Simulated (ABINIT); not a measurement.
# A GW chain in ABINIT: MgF2 (Sellaite), part 3 of 3

Aim: the G0W0 gap of MgF2 (Sellaite) on PBE, step by step.

ABINIT 10.8.3; PBE and many-body steps on it, plane waves. Known limits of the many-body steps: not at the basis limit; coarse k mesh.

So far. Step 3 (Bands along the symmetry lines): The gap is 7.152 eV, as in the run before at this level. Step 4 (Empty states on the mesh, 4×4×4 mesh, 111 bands): On this mesh the gap is 7.152 eV.

## (5) Screening, 4×4×4 mesh, 101 bands, screening to 130.6 eV

The RPA dielectric matrix is built and inverted for each q.

This step: RPA screening on PBE, plane waves, norm-conserving pseudopotentials.

Contents of run.abi:

```
acell 3*1.0 Angstrom
rprim 
  4.625000000000 0.000000000000 0.000000000000
  0.000000000000 4.625000000000 0.000000000000
  0.000000000000 0.000000000000 3.052000000000
ntypat 2
znucl 12 9
natom 6
typat 1 1 2 2 2 2
xred 
  0.000000000000 0.000000000000 0.000000000000
  0.500000000000 0.500000000000 0.500000000000
  0.303000000000 0.303000000000 0.000000000000
  0.197000000000 0.803000000000 0.500000000000
  0.697000000000 0.697000000000 0.000000000000
  0.803000000000 0.197000000000 0.500000000000
pp_dirpath "pseudos"
pseudos "Mg.upf, F.upf"
ecut 38
ngkpt 4 4 4
nshiftk 1
shiftk 0 0 0
kptopt 1
chksymbreak 0
istwfk *1
occopt 1
irdwfk 1
optdriver 3
nband 101
ecuteps 4.8
inclvkb 2
awtr 1
symchi 1
indata_prefix "in"
outdata_prefix "out"
tmpdata_prefix "tmp"
```

Command:

```
$ OMP_NUM_THREADS=1 mpirun -n 4 abinit run.abi > log
```

Numbers of over 12 decimals in the logs are rounded to 6 here.

Output:

```text
.Version 10.8.3 of ABINIT. v10.8.2 released Aug 2026.

 Symmetries : space group P4_2/m n m (#136); Bravais tP (primitive tetrag.)
[... echo of the input left out ...]
== DATASET  1 ==================================================================
-   mpi_nproc: 4, omp_nthreads: 1 (-1 if OMP is not activated)

--- !DatasetInfo
iteration_state: {dtset: 1, }
dimensions: {natom: 6, nkpt: 18, mband: 101, nsppol: 1, nspinor: 1, nspden: 1, mpw: 4960, }
cutoff_energies: {ecut:  38.0, pawecutdg:  -1.0, }
electrons: {nelect:   4.80000000E+01, charge:   0.00000000E+00, occopt:   1.00000000E+00, tsmear:   1.00000000E-02, }

 SCREENING: Calculation of the susceptibility and dielectric matrices

 Based on a program developped by R.W. Godby, V. Olevano, G. Onida, and L. Reining.
 Incorporated in ABINIT by V. Olevano, G.-M. Rignanese, and M. Torrent.
.Using double precision arithmetic ; gwpc =  8

[... cell and pseudopotentials left out ...]
--------------------------------------------------------------------------------

 ==== K-mesh for the wavefunctions ====
 Number of points in the irreducible wedge :    18
[... list of points left out ...]
 Together with 16 symmetry operations and time-reversal symmetry
 yields    64 points in the full Brillouin Zone.

 ==== Q-mesh for the screening function ====
 Number of points in the irreducible wedge :    18
[... list of points left out ...]
 Together with 16 symmetry operations and time-reversal symmetry
 yields    64 points in the full Brillouin Zone.

 setmesh: FFT mesh size selected  =    36x   36x   24
          total number of points  =        31104

 vcoul_init : cutoff-mode = AUXILIARY_FUNCTION
 q-points for optical limit:   1
     1)      0.000010    0.000020    0.000030

- screening: taking advantage of time-reversal symmetry
- Maximum band index for partially occupied states nbvw = 24
- Remaining bands to be divided among processors   nbcw = 77
- Number of bands treated by each node ~19

 Number of electrons calculated from density =   48.0000; Expected =   48.0000
 average of density, n =  0.108952
 r_s =    1.2988
 omega_plasma =   31.8401 [eV]

 calculating chi0 at frequencies [eV] :
  1    0.000000E+00    0.000000E+00
  2    0.000000E+00    3.184006E+01

--------------------------------------------------------------------------------
  q-point number  1        q = ( 0.000000, 0.000000, 0.000000) [r.l.u.]
--------------------------------------------------------------------------------
[... chi0 elements left out ...]
 For q-point:  0.000010 0.000020 0.000030
  dielectric constant =   1.9412
  dielectric constant without local fields =   2.0336

  Average fulfillment of the sum rule on Im[epsilon] for q-point    1 :     41.21  [%]
[... wings left out ...]
  q-point number  2        q = ( 0.250000, 0.000000, 0.000000) [r.l.u.]
--------------------------------------------------------------------------------
[... chi0 elements left out ...]
  Average fulfillment of the sum rule on Im[epsilon] for q-point    2 :     52.47  [%]

 [... 16 further q-points ...]
```

It took 3.6 min on 4 MPI ranks of Arm Neoverse V1, shared host; peak memory 2.1 GiB.

Numbers from this step:

| Item | Value |
| --- | --- |
| ε∞ with local fields, on this mesh, along the program's q direction | 1.941 |
| the same without local fields | 2.034 |
| plasma frequency | 31.84 eV |
| plane waves in the screening matrix | 217 |

Local fields lower ε∞ by 5 %. On a Γ-centred mesh this coarse the value itself is usually too large, while a short band sum pulls it down.

## (6) Self-energy, 4×4×4 mesh, 101 bands, screening to 130.6 eV

The self-energy is evaluated for the states that the input lists, and the levels follow from it, in one-shot runs by the linearised quasiparticle equation.

This step: G0W0 on PBE, plane waves, norm-conserving pseudopotentials.

run.abi, as its differences from that of step 5:

```diff
@@ -27,8 +27,15 @@
 irdwfk 1
-optdriver 3
+optdriver 4
 nband 101
+gwcalctyp 0
+ecutsigx 38
+symsigma 1
+nkptgw 1
+kptgw 
+  0.0000000000 0.0000000000 0.0000000000
+bdgw 
+  22 27
 ecuteps 4.8
-inclvkb 2
-awtr 1
-symchi 1
+irdscr 1
+ppmodel 1
 indata_prefix "in"
```

Output:

```text
.Version 10.8.3 of ABINIT. v10.8.2 released Aug 2026.

 Symmetries : space group P4_2/m n m (#136); Bravais tP (primitive tetrag.)
[... echo of the input left out ...]
== DATASET  1 ==================================================================
-   mpi_nproc: 4, omp_nthreads: 1 (-1 if OMP is not activated)

--- !DatasetInfo
iteration_state: {dtset: 1, }
dimensions: {natom: 6, nkpt: 18, mband: 101, nsppol: 1, nspinor: 1, nspden: 1, mpw: 4960, }
cutoff_energies: {ecut:  38.0, pawecutdg:  -1.0, }
electrons: {nelect:   4.80000000E+01, charge:   0.00000000E+00, occopt:   1.00000000E+00, tsmear:   1.00000000E-02, }

 SIGMA: Calculation of the GW corrections

 Based on a program developped by R.W. Godby, V. Olevano, G. Onida, and L. Reining.
 Incorporated in ABINIT by V. Olevano, G.-M. Rignanese, and M. Torrent.
.Using double precision arithmetic ; gwpc =  8

[... cell and pseudopotentials left out ...]
--------------------------------------------------------------------------------

 ==== K-mesh for the wavefunctions ====
 Number of points in the irreducible wedge :    18
[... list of points left out ...]
 Together with 16 symmetry operations and time-reversal symmetry
 yields    64 points in the full Brillouin Zone.

 ==== Q-mesh for screening function ====
 Number of points in the irreducible wedge :    18
[... list of points left out ...]
 Together with 16 symmetry operations and time-reversal symmetry
 yields    64 points in the full Brillouin Zone.

 vcoul_init : cutoff-mode = AUXILIARY_FUNCTION
 q-points for optical limit:   1
     1)      0.000010    0.000020    0.000030
 setmesh: FFT mesh size selected  =    50x   50x   36
          total number of points  =        90000

 Number of electrons calculated from density =   48.0000; Expected =   48.0000
 average of density, n =  0.108952
 r_s =    1.2988
 omega_plasma =   31.8401 [eV]

 === KS Band Gaps ===
  >>>> For spin  1
   Minimum direct gap =   7.1515 [eV], located at k-point      :   0.0000  0.0000  0.0000
   Fundamental gap    =   7.1515 [eV], Top of valence bands at :   0.0000  0.0000  0.0000
                                       Bottom of conduction at :   0.0000  0.0000  0.0000
 SIGMA fundamental parameters:
 PLASMON POLE MODEL  1
 number of plane-waves for SigmaX                 4905
 number of plane-waves for SigmaC and W            217
 number of plane-waves for wavefunctions          4905
 number of bands                                   101
 number of independent spin polarizations            1
 number of spinorial components                      1
 number of k-points in IBZ                          18
 number of q-points in IBZ                          18
 number of symmetry operations                      16
 number of k-points in BZ                           64
 number of q-points in BZ                           64
 number of frequencies for dSigma/dE                 9
 frequency step for dSigma/dE [eV]                0.25
 number of omega for Sigma on real axis              0
 max omega for Sigma on real axis  [eV]           0.00
 zcut for avoiding poles [eV]                     0.10

 EPSILON^-1 parameters (SCR file):
 dimension of the eps^-1 matrix on file            217
 dimension of the eps^-1 matrix used               217
 number of plane-waves for wavefunctions          4905
 number of bands                                   101
 number of q-points in IBZ                          18
 number of frequencies                               2
 number of real frequencies                          1
 number of imag frequencies                          1

 matrix elements of self-energy operator (all in [eV])

 Perturbative Calculation

--- !SelfEnergy_ee
iteration_state: {dtset: 1, }
kpoint     : [   0.000,    0.000,    0.000, ]
spin       : 1
KS_gap     :    7.151
QP_gap     :   11.137
Delta_QP_KS:    3.986
data: !SigmaeeData |
     Band     E0 <VxcDFT>   SigX SigC(E0)      Z dSigC/dE  Sig(E)    E-E0       E
       22  -0.260 -23.179 -30.856   4.835   0.836  -0.196 -25.555  -2.376  -2.636
       23  -0.260 -23.179 -30.856   4.835   0.836  -0.196 -25.555  -2.376  -2.636
       24   0.068 -23.230 -31.033   4.936   0.835  -0.198 -25.624  -2.394  -2.326
       25   7.219 -11.043  -6.580  -2.696   0.901  -0.110  -9.451   1.592   8.811
       26  12.373 -10.209  -5.029  -2.985   0.900  -0.111  -8.233   1.976  14.349
       27  12.373 -10.209  -5.029  -2.985   0.900  -0.111  -8.233   1.976  14.349

== END DATASET(S) ==============================================================
================================================================================

 -outvars: echo values of variables after computation  --------
           etotal      0.0000000000E+00
            nband         101
             nkpt          18
          spgroup         136
 [... the other variables as echoed above ...]

 Calculation completed.
```

It took 11 s on 4 MPI ranks; peak memory 1.4 GiB; 44 s of CPU time.

This step gave:

- G0W0 gap on the points computed: 11.14 eV
- starting gap on the mesh: 7.152 eV
- k of the valence top: 0, 0, 0
- k of the conduction bottom: 0, 0, 0
- Z at the valence top: 0.835
- Z at the conduction bottom: 0.901
- least direct G0W0 gap on the computed points: 11.14 eV

The gap on the mesh goes from 7.15 eV to 11.14 eV, a correction of +3.99 eV.

Limits: finite bands, cutoff and mesh; coarse k mesh. v1 is the top filled band, c1 the lowest empty one. The levels before and after the correction (eV, zero at the valence-band top of each column):

```tsv
	conduction bottom	valence top
Kohn-Sham	7.15	0.00
G0W0	11.14	0.00
```

```tsv
	level	energy (eV)
Kohn-Sham	Γ v3-v2	-0.327
Kohn-Sham	Γ v1	0.000
Kohn-Sham	Γ c1	7.152
Kohn-Sham	Γ c2-c3	12.305
G0W0	Γ v3-v2	-0.310
G0W0	Γ v1	0.000
G0W0	Γ c1	11.137
G0W0	Γ c2-c3	16.675
```

## (7) Where the time went

Times are wall times on 4 MPI ranks of Arm Neoverse V1, shared host, good to a factor of about two.

```tsv
step	time	share	memory (GiB)
ground state	41 s	10 %	0.35
bands along the symmetry lines	56 s	14 %	0.43
empty states on the mesh	73 s	19 %	0.43
screening	3.6 min	54 %	2.1
self-energy	11 s	3 %	1.4
```

## (8) Summary of results

| Item | Value |
| --- | --- |
| PBE gap | 7.15 eV, direct |
| G0W0 gap on the mesh | 11.14 eV |
| GW settings | 4×4×4 mesh, 101 bands, screening to 130.6 eV, Godby-Needs plasmon pole |
| known limits | not at the basis limit; coarse k mesh |

In words: G0W0 moves the gap on the mesh from 7.15 eV to 11.14 eV (+3.99 eV), with Z of 0.83 and 0.90 at the edges. Local fields lower the RPA ε∞ on this mesh from 2.03 to 1.94; a Γ-centred mesh this coarse tends to raise both, most where the direct gap is narrow, while a short band sum lowers them. Only 1 of the mesh's irreducible points was corrected, so a valley elsewhere could overtake. The dearest step here is «screening». Bands and cutoff are finite, so the gap is not at the basis limit. The miss can reach some tenths of an eV and take either sign; the mesh is an error of its own. In the G0W0 run levels were corrected at 1 k point alone, so a gap called «on the mesh» is the least over those, and an edge elsewhere would be missed. The 4×4×4 mesh is coarse for this cell, which bears on the long-range parts of exchange and screening.

[Paths, hosts, dates, memory and timing lines, banners, echoed tables and standing remarks are left out of the program output.]

[Logs are printed without paths, hosts, clocks, repeated set-up lines and the standing remarks that a program may print on its own settings, such as how far it seeks lower states.]

[Runs of the session that timed out or met a known fault of the program may be left out.]

[Hosts, paths, dates, database ids (printed as entryN), source tags and the programs' standing remarks are cut or masked in the printed files.]

[G0W0 gaps are taken among the corrected bands and points alone; a level outside them can change the order at an edge.]

[Where the unnamed code stands beside ABINIT at settings called matched, ABINIT's density can come from a denser mesh and the files from another edition; pairs whose starting gaps differed by over 0.03 eV were left out, so agreement reads better than it is.]
